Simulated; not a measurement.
## Optical spectrum of MoS2 (model structure), level by level

Settings are changed, step by step, from a base run on MoS2 (model structure). The structure is a model built here, which may or may not match a known phase.

Calculated with an electronic-structure code; DFT, PBE, plane-wave PAW, default files, scalar-relativistic, independent-particle optical response without local fields.

In doubt: masses and optical values from hybrid runs of this build are listed as unsure, which bears on optical spectra.

### Step 1. The structure

The cell holds 3 atoms: 1 Mo and 2 S. Cell: a = 3.118 Å, b = 3.118 Å, c = 29.929 Å, α = 90.0°, β = 90.0°, γ = 120.0°. All W replaced by Mo in a single layer of WS2. Vacuum lies along c. The height across the vacuum is the one that the program set for its solve, not the one typed.

### Step 2. Relaxation

The structure was built or cut out here, so it is relaxed before any spectrum is computed.

This step: DFT, PBE, plane-wave PAW, default files, scalar-relativistic, relaxation.

Contents of input.yaml:

```yaml
crystal:
  lattice:
    - [3.11845161, 0.0, 0.0]
    - [-1.55922581, 2.70065831, 0.0]
    - [0.0, 0.0, 19.125]
  atoms:
    - { symbol: Mo, position: [0.0, 0.0, 0.5] }
    - { symbol: S, position: [0.33333333, 0.66666667, 0.41988193] }
    - { symbol: S, position: [0.33333333, 0.66666667, 0.58011807] }
  periodic: [true, true, false]
kpoints:
  mp_grid: { grid: [10, 10, 1] }
scf:
  occupations: { method: fermi_dirac, width: 0.05 }
hamiltonian:
  xc: pbe
  pseudopotentials: { kind: paw }
output:
  forces: true
  stress: true
relax:
  f_tol: 0.02
  max_steps: 50
  cell: {}
```

On the command line:

```console
$ dft run input.yaml --threads 4 --pin off --max-ram 8192MiB --backend cpu --events-out ev --progress --plain --runs-dir out
```

Numbers of over 12 decimals in the logs are rounded to 6 here.

The program printed:

```text
[...]
F+E_penalty+E_count = -6762.81605554 eV   max|allowed force component| = 2.037e-3 eV/Å   (the final SCF, on the basis selected at the relaxed cell)
  cell:  # Å, volume = 262.8787 Å³
    - [3.184682, 2.9480604809676896e-9, 0]
    - [-1.592341, 2.758015, 0]
    - [0, 0, 29.929032]
  atoms:
    - { symbol: Mo, position: [3.7007434429898743e-17, 4.523130833406372e-17, 0.319506] }
    - { symbol: S, position: [0.333333, 0.666667, 0.267297] }
    - { symbol: S, position: [0.333333, 0.666667, 0.371715] }
[key lines of the parts left out:]
SCF converged after 6 iterations
Free energy (F): -6762.816056 eV
Fermi energy:    -5.065411 eV
P = ½ c Tr σ = 0.0036 N/m
```

Wall time 8.4 s (4 threads of Arm Neoverse V1, shared host); peak memory 0.49 GiB; 30 s of CPU time.

With the open boundary the program solves in a cell lengthened to 29.9 Å along the normal; volumes below are of that cell.

Step by step:

```tsv
step	energy less that of the first step (eV)	largest force component (eV/Å)	volume (Å³)
1	0.0000	1.0742	252.06
2	-0.0955	0.0869	262.36
3	-0.0957	0.0380	263.58
4	-0.0960	0.0021	262.88
5*	-0.0963	0.0020	262.88
```

Relaxation steps marked * repeat the geometry before them on a plane-wave basis chosen anew for their cell, so energy and pressure can jump there.

Forces are held to the 12 operations that the run works with; a distortion that breaks them can't arise in this run.

```tsv
cell as run	before	after	change
a (Å)	3.118	3.185	+2.1 %
b (Å)	3.118	3.185	+2.1 %
```

The atoms that moved most (Å, along periodic axes as changes of fractional coordinates times the final cell, across vacuum about the mean position):

```tsv
atom	dx	dy	dz	length
S2	0.000	0.000	-0.030	0.030
S3	0.000	0.000	0.030	0.030
```

The relaxed structure:

```cif
data_structure
_symmetry_space_group_name_H-M 'P 1'
_symmetry_Int_Tables_number 1
_cell_length_a 3.1847
_cell_length_b 3.1847
_cell_length_c 29.9290
_cell_angle_alpha 90.000
_cell_angle_beta 90.000
_cell_angle_gamma 120.000
_cell_volume 262.88
loop_
_atom_site_label
_atom_site_type_symbol
_atom_site_fract_x
_atom_site_fract_y
_atom_site_fract_z
_atom_site_occupancy
Mo1 Mo 0.00000 0.00000 0.31951 1
S2 S 0.33333 0.66667 0.26730 1
S3 S 0.33333 0.66667 0.37171 1
```

The relaxation ends with a largest force component of 0.0020 eV/Å.

### Step 3. Spectrum

With the density converged, the vertical transitions are summed over the zone.

This step: DFT, PBE, plane-wave PAW, default files, scalar-relativistic, independent-particle optical response without local fields.

Contents of input.yaml:

```yaml
crystal:
  lattice:
    - [3.1846816008, 2.9e-09, 0.0]
    - [-1.5923408029, 2.7580151678, 0.0]
    - [0.0, 0.0, 18.13]
  atoms:
    - { symbol: Mo, position: [0.0, 0.0, 0.5] }
    - { symbol: S, position: [0.3333333333, 0.6666666667, 0.4138133709] }
    - { symbol: S, position: [0.3333333333, 0.6666666667, 0.5861866291] }
kpoints:
  mp_grid: { grid: [10, 10, 1] }
scf:
  occupations: { method: fixed }
hamiltonian:
  xc: pbe
  pseudopotentials: { kind: paw }
output:
  optics:
    e_range: [0, 20]
    de: 0.05
    sigma: 0.1
    nscf_kmesh: { grid: [18, 18, 1] }
    bands: { spectra_wanted_up_to: 20 }
```

The program printed:

```text
[...]
Crystal: 3 atoms, lattice volume = 159.243 Å³
Basis set: ecut = 420 eV, 3121 PW (Γ)
Bands: 17, of which v1, the nominal top of the filled ones, is band 13 counted from 1 (12 counted from 0)
[...]
k-points: 14 of 100 (time reversal used)
[...]
SCF 1 converged in 9 iterations: F = -6762.816222 eV  dr2 = 3.83e-12
[...]
SCF converged after 9 iterations
Free energy (F): -6762.816222 eV
[...]
Fermi energy:    -0.496572 eV
[...]
(head of the table of spectra)
# eps_inf(xx yy zz) = 6.083850 6.083850 3.509790
# eps_inf_bands = all
# eps_inf_summed_bands(xx yy zz) = 6.071557 6.071557 3.498712
# eps_inf_completed(xx yy zz) = 6.083850 6.083850 3.509790
# k_sum = mesh_cells
# eps2_relative_error = 0.0007
# eps_inf_relative_error = 0.0038
# f_sum_n_eff(xx yy zz) = 20.547076 20.547076 20.711416 of n_electrons = 26.000000
# f_sum_n_eff_momentum_only(xx yy zz) = 22.069872 22.069872 22.143360
# n_bands = 67
# n_bands_set_by = photon_energy
# valid_up_to_ev = 27.024759
# evaluated_top_ev = 90.800000
# all_electron_strengths = true
# band_completion = completed
# lanczos_steps = 7
# wanted_up_to_ev = 20.000000
# change_inside_cells = 0.0011 (estimated)
```

Elapsed: 31 s, on 4 threads; peak memory 1 GiB.

This step gave:

* static polarisability along x: 7.335 Å
* onset (0.5 % absorbance, or the direct gap if higher): 1.675 eV
* strongest absorbance peak: 2.850 eV
* peak absorbance: 29.42 %
* least direct gap on the mesh: 1.675 eV
* bands summed: 67
* spectra valid up to: 27.02 eV
* program's estimate of the k-sum error in Im epsilon: 0.07 %
* electrons in the f-sum: 20.55

The absorbance of the free sheet, E ∥ x or y has structure finer than the step of the table below, so its rows give means over 0.5 eV, whole bins alone (the curve runs from 0 to 20 eV). Peaks (eV: height): 2.85: 29.4, 4.35: 18.8, 6.25: 16.3, 7.70: 9.86, 10.75: 18.6, 12.15: 14.5.

The absorbance of the free sheet, E ∥ x or y by photon energy; means over each step:

photon energy (eV), absorbance of the free sheet, E ∥ x or y (%) and a bar:
```
      1.0        0.0 
      1.5        0.7 #
      2.0        4.6 #######
      2.5       13.0 ####################
      3.0       19.9 ##############################
      3.5       14.9 ######################
      4.0       15.0 #######################
      4.5       16.7 #########################
      5.0       15.5 #######################
      5.5       12.6 ###################
      6.0       14.8 ######################
      6.5       11.2 #################
      7.0        8.8 #############
      7.5        9.0 ##############
      8.0        4.7 #######
      8.5        4.4 #######
      9.0        8.2 ############
      9.5        9.3 ##############
     10.0       11.7 ##################
     10.5       17.1 ##########################
     11.0       16.1 ########################
     11.5       12.4 ###################
     12.0       12.9 ###################
     12.5       10.9 #################
     13.0       10.2 ###############
     13.5        9.7 ###############
     14.0        9.0 ##############
     14.5        7.8 ############
     15.0        7.8 ############
     15.5        6.5 ##########
     16.0        5.7 #########
     16.5        4.5 #######
     17.0        3.7 ######
     17.5        3.8 ######
     18.0        3.2 #####
     18.5        2.6 ####
     19.0        1.9 ###
     19.5        1.7 ###
```

### Step 4. PBE on a coarse mesh, 8×8×1

A hybrid is affordable only on a coarse mesh and without interpolation, so the base functional is run as a yardstick in that way too.

input.yaml, the sections that differ from step 3:

```yaml
kpoints:
  mp_grid: { grid: [6, 6, 1] }
scf:
  occupations: { method: fixed }
  n_extra_bands: 16
output:
  optics:
    e_range: [0, 20]
    de: 0.05
    sigma: 0.15
    nscf_kmesh: { grid: [8, 8, 1] }
    kdotp_interpolation: "off"
    bands: scf
# crystal, hamiltonian: as in step 3
```

The program printed:

```text
[...]
Crystal: 3 atoms, lattice volume = 159.243 Å³
Basis set: ecut = 420 eV, 3121 PW (Γ)
Bands: 29, of which v1, the nominal top of the filled ones, is band 13 counted from 1 (12 counted from 0)
[...]
k-points: 7 of 36 (time reversal used)
[...]
SCF 1 converged in 10 iterations: F = -6762.814877 eV  dr2 = 4.29e-13
[...]
SCF converged after 10 iterations
Free energy (F): -6762.814877 eV
[...]
Fermi energy:    -0.496339 eV
[...]
(head of the table of spectra)
# eps_inf(xx yy zz) = 6.036047 6.036047 3.445563
# eps_inf_bands = summed_by_request
# eps_inf_summed_bands(xx yy zz) = 6.036047 6.036047 3.445563
# k_sum = mesh_points (output.optics.kdotp_interpolation: off)
# eps_inf_relative_error = 0.0285
# f_sum_n_eff(xx yy zz) = 17.811382 17.811382 18.087760 of n_electrons = 26.000000
# f_sum_n_eff_momentum_only(xx yy zz) = 18.708826 18.708826 18.978077
# n_bands = 29
# valid_up_to_ev = 12.121026
# loss_band_truncation_warned_of = loss_summed_bands_xx loss_summed_bands_yy loss_summed_bands_zz
# evaluated_top_ev = 75.000000
# all_electron_strengths = true
```

It took 2.8 s on 4 threads; peak memory 0.39 GiB; 9.3 s of CPU time.

Numbers from this step:

| Item | Value |
| --- | --- |
| static polarisability along x | 7.266 Å |
| least direct gap on the mesh | 1.982 eV |
| bands summed | 29 |
| spectra valid up to | 12.12 eV |
| electrons in the f-sum | 17.81 |

The sum runs over mesh points 0.28 Å⁻¹ apart with no interpolation, so peaks are partly noise of the mesh and static values carry its error.

The runs together. The absorbance of the free sheet by photon energy; read off at these points:

```tsv
photon energy (eV)	base run (%)	PBE on a coarse mesh, 8×8×1 (%)
1.00	0	0
1.50	0.0284	3.4e-4
2.00	4.55	11.8
2.50	10.6	8.38
2.75	25.9	28.0
2.85	29.4	26.4
3.00	20.0	20.3
3.50	16.1	15.8
3.60	16.9	11.8
4.00	13.7	10.5
4.25	17.6	26.2
4.35	18.8	23.1
4.50	16.7	16.1
5.00	15.2	10.9
5.15	17.2	17.0
5.50	11.2	12.3
6.00	15.1	12.9
6.50	9.65	11.0
7.00	10.1	9.19
7.50	8.71	8.64
8.00	3.85	4.88
8.50	4.00	5.06
9.00	8.79	7.86
9.50	9.73	5.04
10.00	10.6	6.24
10.50	16.7	20.6
10.75	18.6	17.5
11.00	16.0	15.8
11.50	12.1	9.78
12.00	12.9	14.6
12.50	10.4	-
13.00	10.3	-
13.50	9.52	-
14.00	8.95	-
14.50	8.32	-
15.00	9.14	-
15.50	6.11	-
16.00	5.30	-
16.50	4.72	-
17.00	3.81	-
17.50	3.48	-
18.00	2.97	-
18.50	2.59	-
19.00	1.80	-
19.50	1.69	-
20.00	1.90	-
```

The static polarisability goes from 7.33 to 7.27 Å and the least direct gap goes from 1.68 to 1.98 eV, in 9.2 % of the base run's time. The lines are 0.15 eV wide here and 0.1 eV there, which moves peaks by itself.

### Step 5. Hybrid HSE06

A hybrid functional mixes in exact exchange, which opens the gap towards quasiparticle values at a higher cost.

This step: DFT, HSE06, plane-wave PAW, default files, scalar-relativistic, independent-particle optical response without local fields.

Edit input.yaml of step 4 so:

```diff
@@ -15,3 +15,3 @@
 hamiltonian:
-  xc: pbe
+  xc: hse06
   pseudopotentials: { kind: paw }
@@ -22,4 +22,3 @@
     sigma: 0.15
-    nscf_kmesh: { grid: [8, 8, 1] }
-    kdotp_interpolation: "off"
+    nscf_kmesh: { grid: [9, 9, 1] }
     bands: scf
```

The program printed:

```text
[...]
Crystal: 3 atoms, lattice volume = 159.243 Å³
Basis set: ecut = 420 eV, 3121 PW (Γ)
Bands: 29, of which v1, the nominal top of the filled ones, is band 13 counted from 1 (12 counted from 0)
[...]
k-points: 7 of 36 (time reversal used)
[...]
SCF 3 converged in 7 iterations: F = -6765.808781 eV  dr2 = 6.79e-12
[...]
SCF 4 converged in 4 iterations: F = -6765.808781 eV  dr2 = 2.75e-12
[...]
Free energy (F): -6765.808781 eV
[...]
Fermi energy:    -0.924709 eV
[...]
(head of the table of spectra)
# eps_inf(xx yy zz) = 4.873741 4.873741 3.004201
# eps_inf_bands = summed_by_request
# eps_inf_summed_bands(xx yy zz) = 4.873741 4.873741 3.004201
# k_sum = mesh_points (a hybrid's exchange is known at the k-points alone)
# f_sum_n_eff(xx yy zz) = 19.989220 19.989220 20.198560 of n_electrons = 26.000000
# f_sum_n_eff_momentum_only(xx yy zz) = 16.338828 16.338828 16.582967
# n_bands = 29
# valid_up_to_ev = 10.243738
[...]
# evaluated_top_ev = 79.800000
# all_electron_strengths = true
```

The job ended after 5.2 min (4 threads; peak memory 1.6 GiB; 20 min of CPU time).

This step gave:

- static polarisability along x: 5.589 Å
- least direct gap on the mesh: 2.134 eV
- spectra valid up to: 10.24 eV
- electrons in the f-sum: 19.99

The sum runs over mesh points 0.25 Å⁻¹ apart with no interpolation, so peaks are partly noise of the mesh and static values carry its error.

The runs together. Absorbance of the free sheet against photon energy; read off at these points:

```tsv
photon energy (eV)	yardstick (%)	hybrid HSE06 (%)
1.50	3.4e-4	0
2.00	11.8	2.51
2.50	8.38	0.0248
2.75	28.0	4.49
3.00	20.3	11.9
3.40	18.9	21.1
3.50	15.8	26.2
3.60	11.8	29.4
4.00	10.5	12.9
4.25	26.2	11.2
4.50	16.1	12.1
5.00	10.9	21.7
5.30	17.2	20.6
5.50	12.3	18.0
6.00	12.9	15.0
6.20	16.4	25.3
6.50	11.0	7.11
7.00	9.19	18.7
7.50	8.64	17.4
8.00	4.88	6.56
8.50	5.06	7.05
9.00	7.86	7.52
9.50	5.04	3.52
10.00	6.24	5.19
10.35	23.6	-
10.50	20.6	-
11.00	15.8	-
11.50	9.78	-
12.00	14.6	-
```

Against “PBE on a coarse mesh, 8×8×1”: The static polarisability goes from 7.27 to 5.59 Å and the least direct gap goes from 1.98 to 2.13 eV, at 109 times that run's time.

### Step 6. Line width, 0.2 eV

Only the lines' width or shape changes, not the transitions.

This step: DFT, PBE, plane-wave PAW, default files, scalar-relativistic, independent-particle optical response without local fields.

Edit input.yaml of step 5 so:

```diff
@@ -10,8 +10,7 @@
 kpoints:
-  mp_grid: { grid: [6, 6, 1] }
+  mp_grid: { grid: [10, 10, 1] }
 scf:
   occupations: { method: fixed }
-  n_extra_bands: 16
 hamiltonian:
-  xc: hse06
+  xc: pbe
   pseudopotentials: { kind: paw }
@@ -21,4 +20,4 @@
     de: 0.05
-    sigma: 0.15
-    nscf_kmesh: { grid: [9, 9, 1] }
-    bands: scf
+    sigma: 0.2
+    nscf_kmesh: { grid: [18, 18, 1] }
+    bands: { spectra_wanted_up_to: 20 }
```

The program printed:

```text
[...]
Crystal: 3 atoms, lattice volume = 159.243 Å³
Basis set: ecut = 420 eV, 3121 PW (Γ)
Bands: 17, of which v1, the nominal top of the filled ones, is band 13 counted from 1 (12 counted from 0)
[...]
k-points: 14 of 100 (time reversal used)
[...]
SCF 1 converged in 9 iterations: F = -6762.816222 eV  dr2 = 3.83e-12
[...]
SCF converged after 9 iterations
Free energy (F): -6762.816222 eV
[...]
Fermi energy:    -0.496572 eV
[...]
(head of the table of spectra)
# eps_inf(xx yy zz) = 6.091703 6.091703 3.510882
# eps_inf_bands = all
# eps_inf_summed_bands(xx yy zz) = 6.079665 6.079665 3.500066
# eps_inf_completed(xx yy zz) = 6.091703 6.091703 3.510882
# k_sum = mesh_cells
# eps2_relative_error = 0.0094
# eps_inf_relative_error = 0.0038
# f_sum_n_eff(xx yy zz) = 20.582046 20.582046 20.745370 of n_electrons = 26.000000
# f_sum_n_eff_momentum_only(xx yy zz) = 22.099779 22.099779 22.170111
# n_bands = 68
# n_bands_set_by = photon_energy
# valid_up_to_ev = 26.798018
# evaluated_top_ev = 91.650000
# all_electron_strengths = true
# band_completion = completed
# lanczos_steps = 7
# wanted_up_to_ev = 20.000000
# change_inside_cells = 0.0010 (estimated)
```

It took 27 s on 4 threads; peak memory 0.93 GiB; 1.8 min of CPU time.

Numbers from this step:

```
static polarisability along x                       : 7.346 Å
strongest absorbance peak                           : 2.831 eV
peak absorbance                                     : 25.58 %
least direct gap on the mesh                        : 1.675 eV
bands summed                                        : 68
spectra valid up to                                 : 26.80 eV
program's estimate of the k-sum error in Im epsilon : 0.94 %
electrons in the f-sum                              : 20.58
```

The absorbance of the free sheet has structure finer than the step of the table below, so its rows give means over 0.5 eV, whole bins alone (the curve runs from 0 to 20 eV). Peaks (eV: height): base run 2.85: 29.4, 4.35: 18.8, 6.25: 16.3, 7.70: 9.86, 10.75: 18.6, 12.15: 14.5; line width, 0.2 eV 2.85: 25.5, 4.35: 17.6, 10.75: 17.6.

The runs together. Table of absorbance of the free sheet by photon energy; means over each step:

```tsv
photon energy (eV)	base run (%)	line width, 0.2 eV (%)
1.0	0	4.9e-4
1.5	0.740	0.929
2.0	4.58	4.42
2.5	13.0	13.7
3.0	19.9	20.1
3.5	14.9	14.7
4.0	15.0	15.3
4.5	16.7	16.5
5.0	15.5	15.2
5.5	12.6	13.0
6.0	14.8	14.7
6.5	11.2	11.4
7.0	8.80	8.93
7.5	9.03	8.57
8.0	4.75	5.06
8.5	4.38	4.63
9.0	8.15	8.00
9.5	9.25	9.25
10.0	11.7	11.8
10.5	17.1	16.9
11.0	16.1	16.1
11.5	12.4	12.5
12.0	12.9	12.7
12.5	10.9	11.1
13.0	10.2	10.2
13.5	9.71	9.84
14.0	8.98	8.94
14.5	7.80	7.73
15.0	7.78	7.73
15.5	6.49	6.58
16.0	5.67	5.65
16.5	4.54	4.55
17.0	3.73	3.76
17.5	3.76	3.73
18.0	3.17	3.20
18.5	2.59	2.56
19.0	1.88	1.92
19.5	1.66	1.68
```

The static polarisability hardly moves (7.335 to 7.346 Å), the least direct gap stays at 1.68 eV, the onset stays at 1.68 eV and the strongest peak goes from 2.85 to 2.83 eV, at about the same cost.

[end of part 1 of 2]

[Logs are printed without paths, hosts, clocks, repeated set-up lines and the standing remarks that a program may print on its own settings, such as how far it seeks lower states.]

[Hosts, paths, dates, database ids (printed as entryN), source tags and the programs' standing remarks are cut or masked in the printed files.]
